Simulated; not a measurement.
# EuCuAs: which magnetic order is lowest

A self-consistent run ends on one state, which hangs on the start. Several orders of EuCuAs are therefore started and their energies compared.

Program: an electronic-structure code. Level of theory: PBEsol with U = 6 eV on Eu f; plane-wave spin-polarised DFT, collinear, default PAW files, self-consistent single point. Results are calculated unless marked as measured.

The experiments to compare with:

For EuCuAs, hexagonal BeZrSi-type (powder, zero field, 1.5 K), “Interplay between Magnetism and Topology: Large Topological Hall Effect in an Antiferromagnetic Topological Insulator, EuCuAs” (2023, pmc:10273232) gives, by powder neutron diffraction: moment (ordered moment per Eu2+ in the helical phase) 6.95 ± 0.02 μB [refined ordered moment in an incommensurate helical structure, not a collinear state].

### Step 1. The structure

It takes space group P6_3/mmc (No. 194, hexagonal). Conventional cell: a = 4.199 Å, b = 4.199 Å, c = 8.334 Å, α = 90.00°, β = 90.00°, γ = 120.00°. Eu has 6 As at 3.20 Å and 6 Cu at 3.20 Å nearest. Nearest to Cu lie 3 As at 2.42 Å and 6 Eu at 3.20 Å. Nearest to As lie 3 Cu at 2.42 Å and 6 Eu at 3.20 Å. Farther neighbours are not listed.

As a file:

```cif
data_structure
_symmetry_space_group_name_H-M 'P6_3/mmc'
_symmetry_Int_Tables_number 194
_cell_length_a 4.1988
_cell_length_b 4.1988
_cell_length_c 8.3340
_cell_angle_alpha 90.000
_cell_angle_beta 90.000
_cell_angle_gamma 120.000
_cell_volume 127.24
loop_
_atom_site_label
_atom_site_type_symbol
_atom_site_symmetry_multiplicity
_atom_site_Wyckoff_symbol
_atom_site_fract_x
_atom_site_fract_y
_atom_site_fract_z
_atom_site_occupancy
Eu1 Eu 2 a 0.00000 0.00000 0.50000 1
Cu1 Cu 2 d 0.66667 0.33333 0.25000 1
As1 As 2 c 0.33333 0.66667 0.25000 1
```

### Step 2. Start 1: ferro ++

The density is converged from the given moments; the state reached depends on that start.

All moments start parallel, the simplest order.

Input file input.yaml:

```yaml
crystal:
  lattice:
    - [4.1987926088, 0.0, 0.0]
    - [-2.0993963044, 3.6362610644, 0.0]
    - [0.0, 0.0, 8.33399635]
  atoms:
    - { symbol: Eu, position: [0.0, 0.0, 0.5], spin: 7.0 }
    - { symbol: Eu, position: [0.0, 0.0, 0.0], spin: 7.0 }
    - { symbol: Cu, position: [0.66666667, 0.33333333, 0.25] }
    - { symbol: Cu, position: [0.33333333, 0.66666667, 0.75] }
    - { symbol: As, position: [0.33333333, 0.66666667, 0.25] }
    - { symbol: As, position: [0.66666667, 0.33333333, 0.75] }
magnetization:
  spin_polarized: true
kpoints:
  mp_grid: { grid: [10, 10, 4] }
hamiltonian:
  xc: pbesol
  hubbard:
    sites: [{ species: Eu, l: f, u_eff: 6.0 }]
    projectors: ortho-atomic
scf:
  occupations: { method: fermi_dirac, width: 0.1 }
checkpoint:
  write: ground.run
  compress: false
  write_wavefunctions: false
  write_every: 100000
```

On the command line:

```console
> dft run input.yaml --threads 4 --pin off --max-ram 15360MiB --backend cpu --events-out ev --progress --plain --runs-dir out
```

Numbers of over 12 decimals in the logs are rounded to 6 here.

The log of the run:

```text
Engine: dft, aarch64-unknown-linux-gnu
Pseudopotentials: kind: paw
Pseudopotential: Eu, paw, valence charge 17, recommended cutoff 420 eV (normal), Eu.paw
Pseudopotential: Cu, paw, valence charge 19, recommended cutoff 420 eV (normal), Cu.paw
Pseudopotential: As, paw, valence charge 15, recommended cutoff 420 eV (normal), As.paw
Functional definition: PBEsol
  exchange = pbesol_x
  correlation = pbesol_c
Crystal: 6 atoms, lattice volume = 127.243 Å³
Basis set: ecut = 420 eV, 2457 PW (Γ)
Bands: 70, of which v1, the nominal top of the filled ones, is band 51 counted from 1 (50 counted from 0)
Symmetry: 24 space group operations
Space group: P63/mmc (ITA 194), of the structure as read, at distance tolerance 5.0e-5 Å
Magnetic group: BNS 194.263 (UNI 1493), of the structure as read, at distance tolerance 5.0e-5 Å
k-points: 42 of 400
Non-local potential: Eu, projectors of the file, l = 0: 3, l = 1: 2, l = 2: 2, l = 3: 3
Non-local potential: Cu, projectors of the file, l = 0: 3, l = 1: 2, l = 2: 3, l = 3: 1
Non-local potential: As, projectors of the file, l = 0: 2, l = 1: 2, l = 2: 3, l = 3: 1
PAW form: soft (Blöchl's): semilocal exchange-correlation on the pseudo side does not see the compensation charge
PAW frozen core: Eu, regenerated for the run's functional, and the local potential with it (the file was generated under x = pbe(κ = 0.804, μ = 0.219515), c = pbe(β = 0.066725))
PAW frozen core: Cu, regenerated for the run's functional, and the local potential with it (the file was generated under x = pbe(κ = 0.804, μ = 0.219515), c = pbe(β = 0.066725))
PAW frozen core: As, regenerated for the run's functional, and the local potential with it (the file was generated under x = pbe(κ = 0.804, μ = 0.219515), c = pbe(β = 0.066725))
PAW one-centre angular grid: Eu, 590 points (default); XC on 64 Gauss nodes
PAW one-centre angular grid: Cu, 590 points (default); XC on 64 Gauss nodes
PAW one-centre angular grid: As, 590 points (default); XC on 64 Gauss nodes
Initial density: superposition of atomic densities (chi_scale 0.1, normalization cell, long waves kept (reshape's long-wave potential 0.00 eV rms))
Initial wavefunctions: pseudopotential atomic-orbital guess
Functional: x = pbesol(κ = 0.804, μ = 0.123457), c = pbesol(β = 0.046)
SCF iter   1: F=—  HF=-40135.381279 eV  |F-HF|=—  |Δ(HF+E_count)|=         —  Δρ=8.57e-2 (↑8.57e-2 ↓6.98e-2)  dr2=2.04e1  dr2_m=1.06e0  M=14.062 μB ∫|m|=14.369 μB  β_m=0.30  ethr=3.10e-3  ⟨swp⟩=5.5  Hψ=19601  notcnv=0  defer=76
preconditioner: auto → Kerker (q_TF=auto, 2.630 Å⁻¹)  [metal: Δε(μ)=0.015 eV  Ē_g=11.076 eV  σ=0.100 eV  W_gap=0.04  n_scr=36 (ndim 8)  ℏωp=25.9 eV  f_vac=0.000  D(μ)=2.39/eV (n_scr^D=10)]
spin=Collinear: Kerker preconditioning applied to the charge; magnetization (m = ρ↑ − ρ↓) channel mixes plain (no charge-response kernel on spin).
SCF iter   2: F=—  HF=-40135.483671 eV  |F-HF|=—  |Δ(HF+E_count)|=   1.02e-1  Δρ=3.31e-2 (↑3.31e-2 ↓2.85e-2)  dr2=1.75e0  dr2_m=3.91e-1  M=13.994 μB ∫|m|=14.193 μB  β_m=0.29  ethr=3.10e-3  ⟨swp⟩=3.0  Hψ=13676  notcnv=0
SCF iter   3: F=—  HF=-40135.371091 eV  |F-HF|=—  |Δ(HF+E_count)|=   1.13e-1  Δρ=2.89e-2 (↑2.89e-2 ↓1.76e-2)  dr2=1.56e0  dr2_m=2.85e-1  M=14.059 μB ∫|m|=14.334 μB  β_m=0.46  ethr=1.72e-3  ⟨swp⟩=2.2  Hψ=11795  notcnv=0
SCF iter   4: F=—  HF=-40136.667372 eV  |F-HF|=—  |Δ(HF+E_count)|=    1.30e0  Δρ=1.49e-2 (↑1.49e-2 ↓8.34e-3)  dr2=5.49e-1  dr2_m=5.85e-2  M=14.063 μB ∫|m|=14.382 μB  β_m=0.56  ethr=1.53e-3  ⟨swp⟩=3.2  Hψ=12943  notcnv=0
SCF iter   5: F=—  HF=-40136.845468 eV  |F-HF|=—  |Δ(HF+E_count)|=   1.78e-1  Δρ=5.17e-3 (↑5.17e-3 ↓3.24e-3)  dr2=4.87e-2  dr2_m=1.02e-2  M=14.052 μB ∫|m|=14.373 μB  β_m=0.53  ethr=5.38e-4  ⟨swp⟩=4.2  Hψ=14552  notcnv=0  defer=1
SCF iter   6: F=—  HF=-40136.840603 eV  |F-HF|=—  |Δ(HF+E_count)|=   4.87e-3  Δρ=4.55e-3 (↑4.55e-3 ↓1.82e-3)  dr2=2.23e-2  dr2_m=7.09e-3  M=14.048 μB ∫|m|=14.367 μB  β_m=0.76  ethr=4.78e-5  ⟨swp⟩=2.1  Hψ=8103  notcnv=0  defer=1
SCF iter   7: F=—  HF=-40136.875709 eV  |F-HF|=—  |Δ(HF+E_count)|=   3.51e-2  Δρ=1.04e-3 (↑1.04e-3 ↓8.90e-4)  dr2=4.45e-3  dr2_m=2.64e-4  M=14.050 μB ∫|m|=14.382 μB  β_m=0.82  ethr=2.19e-5  ⟨swp⟩=2.7  Hψ=11143  notcnv=0
SCF iter   8: F=—  HF=-40136.877525 eV  |F-HF|=—  |Δ(HF+E_count)|=   1.82e-3  Δρ=3.83e-4 (↑3.29e-4 ↓3.83e-4)  dr2=7.52e-4  dr2_m=1.53e-5  M=14.049 μB ∫|m|=14.385 μB  β_m=0.91  ethr=4.36e-6  ⟨swp⟩=2.5  Hψ=8974  notcnv=0
SCF iter   9: F=—  HF=-40136.877466 eV  |F-HF|=—  |Δ(HF+E_count)|=   5.88e-5  Δρ=1.07e-4 (↑1.07e-4 ↓8.62e-5)  dr2=8.22e-5  dr2_m=1.88e-6  M=14.051 μB ∫|m|=14.390 μB  β_m=0.86  ethr=7.38e-7  ⟨swp⟩=2.4  Hψ=8850  notcnv=0
Initial density: handed on by an earlier stage of this run
iter 1 solved again at ethr=8.49e-8 eV; its pass at ethr=9.80e-7 eV (dr2=8.66e-5 eV) is discarded
SCF iter   1: F=—  HF=-40136.877537 eV  |F-HF|=—  |Δ(HF+E_count)|=         —  Δρ=2.64e-4 (↑2.64e-4 ↓8.66e-5)  dr2=1.57e-4  dr2_m=1.95e-5  M=14.050 μB ∫|m|=14.389 μB  ethr=8.49e-8  ⟨swp⟩=2.1  Hψ=41730  notcnv=0
iteration 1: the SCF starts in the orbital order of the open f shells that the search before it chose, by its bands or by converging an SCF in each of two, with that order's moments; no other order was found more than 0.2 meV higher (one found slightly lower counts as degenerate)
preconditioner: auto → Kerker (q_TF=auto, 2.630 Å⁻¹)  [metal: Δε(μ)=0.084 eV  Ē_g=11.676 eV  σ=0.100 eV  W_gap=0.20  n_scr=36 (ndim 8)  ℏωp=25.9 eV  f_vac=0.000  D(μ)=0.80/eV (n_scr^D=2)]
spin=Collinear: Kerker preconditioning applied to the charge; magnetization (m = ρ↑ − ρ↓) channel mixes plain (no charge-response kernel on spin).
SCF iter   2: F=—  HF=-40136.877885 eV  |F-HF|=—  |Δ(HF+E_count)|=   3.48e-4  Δρ=7.86e-4 (↑7.86e-4 ↓5.84e-4)  dr2=1.90e-3  dr2_m=3.91e-5  M=14.053 μB ∫|m|=14.395 μB  β_m=0.30  ethr=8.49e-8  ⟨swp⟩=3.4  Hψ=13420  notcnv=0
SCF iter   3: F=—  HF=-40136.877563 eV  |F-HF|=—  |Δ(HF+E_count)|=   3.22e-4  Δρ=1.62e-4 (↑1.62e-4 ↓1.59e-4)  dr2=1.03e-4  dr2_m=5.26e-7  M=14.051 μB ∫|m|=14.392 μB  β_m=0.29  ethr=8.49e-8  ⟨swp⟩=2.7  Hψ=10419  notcnv=0
SCF iter   4: F=—  HF=-40136.877528 eV  |F-HF|=—  |Δ(HF+E_count)|=   3.52e-5  Δρ=8.67e-5 (↑8.67e-5 ↓7.54e-5)  dr2=8.38e-5  dr2_m=1.81e-7  M=14.051 μB ∫|m|=14.393 μB  β_m=0.35  ethr=8.49e-8  ⟨swp⟩=2.0  Hψ=10015  notcnv=0
SCF iter   5: F=—  HF=-40136.877513 eV  |F-HF|=—  |Δ(HF+E_count)|=   1.49e-5  Δρ=5.17e-5 (↑5.17e-5 ↓4.94e-5)  dr2=3.82e-5  dr2_m=6.93e-8  M=14.051 μB ∫|m|=14.393 μB  β_m=0.47  ethr=8.22e-8  ⟨swp⟩=1.0  Hψ=5880  notcnv=0
SCF iter   6: F=—  HF=-40136.877503 eV  |F-HF|=—  |Δ(HF+E_count)|=   9.81e-6  Δρ=3.22e-5 (↑3.21e-5 ↓3.22e-5)  dr2=5.78e-6  dr2_m=9.79e-8  M=14.051 μB ∫|m|=14.392 μB  β_m=0.73  ethr=3.75e-8  ⟨swp⟩=2.3  Hψ=8272  notcnv=0
SCF iter   7: F=—  HF=-40136.877502 eV  |F-HF|=—  |Δ(HF+E_count)|=   6.70e-7  Δρ=7.24e-6 (↑7.24e-6 ↓7.10e-6)  dr2=7.04e-7  dr2_m=2.41e-9  M=14.051 μB ∫|m|=14.392 μB  β_m=0.62  ethr=5.66e-9  ⟨swp⟩=2.0  Hψ=9551  notcnv=0
SCF iter   8: F=—  HF=-40136.877502 eV  |F-HF|=—  |Δ(HF+E_count)|=   4.26e-7  Δρ=6.81e-6 (↑6.81e-6 ↓6.08e-6)  dr2=2.41e-7  dr2_m=2.34e-9  M=14.051 μB ∫|m|=14.392 μB  β_m=0.81  ethr=6.91e-10  ⟨swp⟩=2.0  Hψ=9421  notcnv=0
SCF iter   9: F=-40136.877502 eV  HF=-40136.877502 eV  |F-HF|=2.71e-8  |Δ(HF+E_count)|=  3.64e-10  Δρ=2.97e-6 (↑2.97e-6 ↓2.77e-6)  dr2=4.26e-8  dr2_m=1.23e-9  M=14.051 μB ∫|m|=14.392 μB  ethr=9.80e-11  ⟨swp⟩=3.1  Hψ=13666  notcnv=0
SCF 1 converged in 9 iterations: F = -40136.877502 eV  dr2 = 4.26e-8
  greatest PAW one-centre occupation: 1.000 electrons in one spin orbital (limit 2), on the Eu atom at site 1 (counted from 0), in its partial waves of l = 0
SCF converged after 18 iterations (9 of them in the search for the orbital order of the open f shells)
Magnetization: 14.0510 μB (58.0255 up, 43.9745 down)
Absolute magnetization: 14.3887 μB (∫|ρ↑−ρ↓|, with the PAW one-centre terms)
Spin contamination: 0.0498 ħ² per cell (⟨S²⟩ above its minimum at these occupations)
Per-site moments (μB) at R_I (Å): [(6.910124, 1.318555), (6.910124, 1.318555), (-0.020390, 0.999972), (-0.020390, 0.999972), (-0.043594, 0.999972), (-0.043594, 0.999972)]
Free energy (F): -40136.877502 eV
Harris-Foulkes:  -40136.877502 eV  (|F-HF|=2.71e-8)
Internal energy: -40136.849028 eV  (E = F + TS)
E sigma→0 (E₀):  -40136.863265 eV
Entropy (-TS):   -0.028474 eV (-4.746 meV/atom)
Fermi energy:    12.659346 eV
--- Per-component energies (eV) ---
  E_band       = -1239.703409
  E_kinetic    = 1512.378960
  E_local      = -17126.585254  (includes V_loc(G=0)·N_el)
  E_nonlocal   = 417.868590
  E_hartree    = 7848.507061
  E_xc         = -686.907138
  E_vxc        = -793.757842  (∫ρ·V_xc dr)
  E_hubbard    = 0.408825  (on-site DFT+U / exact-exchange correction)
  E_vhub       = -40.899377  (the Hubbard potential's part of the band-sum identity)
  E_paw        = -19427.005583  (= ΣΔE_a)
  E_vpaw       = -905.741957  (= ΣTr[D̂ρ^β])
  E_aug_tail   = 0.000514  (compensation charges beyond the density's cutoff)
  E_ewald      = -12679.033928
  E_core_change = 3.518924  (= ΣΔE_core)
  E_smearing   = -0.028474  (= −TS)
  E_closure    = 0.000000  (closes the sum)
  Σ components = -40136.877502   (vs F -40136.877502, Δ=0.00e0)
Occupation matrices written to <dir>
```

Run time: 41 s. Hardware: 4 threads of Arm Neoverse V1, shared host; peak memory 0.99 GiB.

Site moment by atom:

```tsv
atom	site moment (μB)
Eu1	6.91
Eu2	6.91
Cu3	-0.02
Cu4	-0.02
As5	-0.04
As6	-0.04
```

The run ends ferromagnetic, with moments up to 6.91 μB.

### Step 3. Start 2: antiferro +−

Now an order with opposed moments, at the same cutoff and smearing.

Changes to input.yaml since step 2:

```diff
@@ -7,3 +7,3 @@
     - { symbol: Eu, position: [0.0, 0.0, 0.5], spin: 7.0 }
-    - { symbol: Eu, position: [0.0, 0.0, 0.0], spin: 7.0 }
+    - { symbol: Eu, position: [0.0, 0.0, 0.0], spin: -7.0 }
     - { symbol: Cu, position: [0.66666667, 0.33333333, 0.25] }
@@ -28 +28,6 @@
   write_every: 100000
+output:
+  write_density: true
+  write_potential: true
+  elf: true
+  volumetric_format: npy
```

The log of the run:

```text
[...]
Crystal: 6 atoms, lattice volume = 127.243 Å³
Basis set: ecut = 420 eV, 2457 PW (Γ)
Bands: 70, of which v1, the nominal top of the filled ones, is band 51 counted from 1 (50 counted from 0)
Symmetry: 12 space group operations
[...]
k-points: 50 of 400
[...]
Starting magnetic order: altermagnet, g-wave, bulk spin-momentum locking; spin-degenerate planes through Γ normal to [0 0 1], [1 -1 0], [1 2 0], [2 1 0] of the run's lattice
[...]
SCF iter   1: F=—  HF=-40135.360471 eV  |F-HF|=—  |Δ(HF+E_count)|=         —  Δρ=7.82e-2 (↑7.82e-2 ↓7.82e-2)  dr2=2.04e1  dr2_m=1.05e0  M=-0.000 μB ∫|m|=14.105 μB  β_m=0.30  ethr=3.10e-3  ⟨swp⟩=5.3  Hψ=22937  notcnv=0  defer=328
[...]
SCF iter   9: F=-40136.870756 eV  HF=-40136.870756 eV  |F-HF|=5.27e-9  |Δ(HF+E_count)|=   1.51e-9  Δρ=1.22e-6 (↑1.22e-6 ↓1.06e-6)  dr2=8.57e-9  dr2_m=3.99e-10  M=0.000 μB ∫|m|=14.325 μB  ethr=9.80e-11  ⟨swp⟩=4.6  Hψ=19567  notcnv=0
SCF 1 converged in 9 iterations: F = -40136.870756 eV  dr2 = 8.57e-9
[...]
SCF converged after 18 iterations (9 of them in the search for the orbital order of the open f shells)
Magnetization: 0.0000 μB (51.0000 up, 51.0000 down)
Absolute magnetization: 14.3392 μB (∫|ρ↑−ρ↓|, with the PAW one-centre terms)
[...]
Per-site moments (μB) at R_I (Å): [(6.916108, 1.318555), (-6.916106, 1.318555), (-5.608478497625656e-8, 0.999972), (-5.608478509233207e-8, 0.999972), (-6.285056517706982e-8, 0.999972), (-6.285056517823985e-8, 0.999972)]
Free energy (F): -40136.870756 eV
[...]
Internal energy: -40136.843503 eV  (E = F + TS)
E sigma→0 (E₀):  -40136.857130 eV
Entropy (-TS):   -0.027253 eV (-4.542 meV/atom)
Fermi energy:    12.725422 eV
[...]
--- Band table (eV; the first three rows and the last of 100) ---
  k-point 0 ↑: bands = [... 47 lower, 12.1368, 12.1368, 13.1891, 13.1891, 13.3145, 13.5893, 14.1275, 14.6415, ... 15 higher]
  k-point 1 ↑: bands = [... 47 lower, 12.2413, 12.2413, 12.9777, 12.9777, 13.6869, 13.9827, 14.1696, 14.8121, ... 15 higher]
  k-point 2 ↑: bands = [... 47 lower, 12.4291, 12.4291, 12.7033, 12.7033, 13.8190, 14.0321, 15.0560, 15.1420, ... 15 higher]
  k-point 49 ↓: bands = [... 47 lower, 10.9754, 11.0149, 11.5262, 11.5423, 13.3061, 13.3659, 16.2187, 16.5007, ... 15 higher]
Occupation matrices written to <dir>
```

Elapsed: 50 s, on 4 threads; peak memory 1.1 GiB; 3.2 min of CPU time.

Site moment by atom:

```tsv
atom	site moment (μB)
Eu1	6.92
Eu2	-6.92
Cu3	0.00
Cu4	0.00
As5	0.00
As6	0.00
```

The run ends antiferromagnetic, with moments up to 6.92 μB, 1.12 meV an atom above the first run in free energy.

Spin density in the ac plane at fractional y = 0.333, with atoms of Cu and As within 0.2 Å of it.

Values in units of 1e-2 e/Å³, 24 rows by 14 columns, each cell a mean:
```
-1.7 -2.5 -3.2 -2.9 -1.9 -1.3 -0.8 -0.6 -0.5 -0.5 -0.5 -0.6 -0.8 -1.1
-1.3 -1.7 -2.0 -1.9 -1.4 -1.0 -0.7 -0.5 -0.4 -0.3 -0.3 -0.4 -0.6 -0.9
-0.9 -1.1 -1.2 -1.1 -0.9 -0.7 -0.4 -0.2  0.0  0.2  0.1 -0.1 -0.4 -0.6
-0.5 -0.6 -0.7 -0.7 -0.6 -0.4 -0.2  0.2  0.7  0.9  0.8  0.4 -0.1 -0.3
-0.2 -0.3 -0.3 -0.3 -0.3 -0.2  0.1  0.4  0.5  0.2  0.4  0.5  0.2 -0.1
 0.0 -0.1 -0.1 -0.1  0.0  0.0  0.0  0.1  0.0 -0.2 -0.1  0.1  0.0  0.0
 0.2  0.2  0.2  0.2  0.2  0.1 -0.1 -0.3 -0.2  0.3  0.0 -0.3 -0.1  0.0
 0.4  0.5  0.5  0.5  0.4  0.3  0.0 -0.4 -0.8 -0.8 -0.8 -0.6 -0.1  0.2
 0.7  0.9  1.0  0.9  0.7  0.6  0.3  0.1 -0.3 -0.5 -0.4 -0.1  0.3  0.5
 1.1  1.4  1.6  1.5  1.2  0.9  0.6  0.4  0.2  0.2  0.2  0.3  0.5  0.8
 1.6  2.2  2.7  2.5  1.7  1.2  0.8  0.6  0.5  0.4  0.5  0.5  0.7  1.0
 1.9  2.9  3.7  3.3  2.1  1.4  0.9  0.7  0.6  0.5  0.6  0.6  0.8  1.1
 1.7  2.5  3.2  2.9  1.9  1.3  0.9  0.7  0.6  0.6  0.6  0.6  0.8  1.1
 1.3  1.7  2.0  1.8  1.4  1.0  0.8  0.6  0.6  0.5  0.5  0.6  0.7  0.9
 0.8  1.0  1.1  1.1  0.9  0.7  0.6  0.5  0.5  0.4  0.5  0.5  0.6  0.7
 0.5  0.6  0.6  0.6  0.5  0.5  0.4  0.4  0.3  0.2  0.2  0.3  0.4  0.4
 0.2  0.3  0.3  0.3  0.2  0.2  0.2  0.1  0.1  0.2  0.1  0.1  0.2  0.2
 0.0  0.0  0.0  0.0  0.0  0.0  0.0  0.0  0.0  0.1  0.1  0.0  0.0  0.0
-0.1 -0.2 -0.2 -0.2 -0.2 -0.1 -0.1 -0.1 -0.1 -0.3 -0.1 -0.1 -0.1 -0.1
-0.4 -0.4 -0.4 -0.4 -0.4 -0.3 -0.3 -0.2 -0.1 -0.1 -0.1 -0.2 -0.3 -0.3
-0.7 -0.8 -0.9 -0.9 -0.7 -0.6 -0.5 -0.5 -0.4 -0.4 -0.4 -0.4 -0.5 -0.6
-1.1 -1.3 -1.6 -1.5 -1.1 -0.9 -0.7 -0.6 -0.5 -0.5 -0.5 -0.6 -0.7 -0.8
-1.5 -2.2 -2.7 -2.4 -1.7 -1.2 -0.8 -0.7 -0.6 -0.6 -0.6 -0.6 -0.8 -1.0
-1.9 -2.9 -3.7 -3.3 -2.1 -1.4 -0.9 -0.7 -0.6 -0.6 -0.6 -0.6 -0.9 -1.1
```
Columns run along a (4.2 Å), rows up along c (8.3 Å). Atoms in or near the plane, at fractional coordinates: Cu at (0.67, 0.25), As at (0.67, 0.75).

Valence density in the ac plane at fractional y = 0.333, with atoms of Cu and As within 0.2 Å of it. It is the smooth field of the valence electrons, not physical close to the nuclei.

Ten steps, logarithmic in the rise over the least value, from '0' (0 e/Å³) to '9' (52 e/Å³), each cell a mean:
```
00000000000000
00000000000000
00000000010000
00000001222100
00000012565310
00000013787511
00000013676410
00000011343210
00000000111100
00000000000000
00000000000000
00000000000000
00000000000000
00000000000000
00000000000000
00000000222100
00000012576410
00000013898510
00000013787510
00000001344200
00000000010000
00000000000000
00000000000000
00000000000000
```
Columns run along a (4.2 Å), rows up along c (8.3 Å). Atoms in or near the plane, at fractional coordinates: Cu at (0.67, 0.25), As at (0.67, 0.75).

ELF in the ac plane at fractional y = 0.333, with atoms of Cu and As within 0.2 Å of it. It is the smooth field of the valence electrons, not physical close to the nuclei.

Ten even steps from '_' (0.05) to '@' (0.85), each cell a mean:
```
__......______..------::____
____________::==**####++--..
..______..::++##%%%%%%##**--
--::....::==##############**
==::::::--**##**==::--**##**
==::::::==**##**::....==####
==::::::==**##**--::::++##**
==::::::--++####**++**####**
::..____..--**##%%%%%%%%##==
__________..--**##%%####==..
____....____..::==++++--..__
__..::::________..::....____
__......__________..________
______________..........____
............................
------------::............::
++******++--....--++==::..::
++******++--..::**@@##--..::
++******++--....++##**::..::
==++++++==--....::::::....::
::::::::::::::..........::::
____________..............__
____....________......______
__..::::__________....______
```
Columns run along a (4.2 Å), rows up along c (8.3 Å). Atoms in or near the plane, at fractional coordinates: Cu at (0.67, 0.25), As at (0.67, 0.75).

(Continued in part 2 of 2.)

[Logs and program files are shortened in this print: banners, set-up blocks, solver, clock and traceback lines can be left out without a mark of their own.]

[Logs are printed without paths, hosts, clocks, repeated set-up lines and the standing remarks that a program may print on its own settings, such as how far it seeks lower states.]

[Hosts, paths, dates, database ids (printed as entryN), source tags and the programs' standing remarks are cut or masked in the printed files.]

[Where a cell is said to come from a database of computed structures, the database is the Materials Project.]
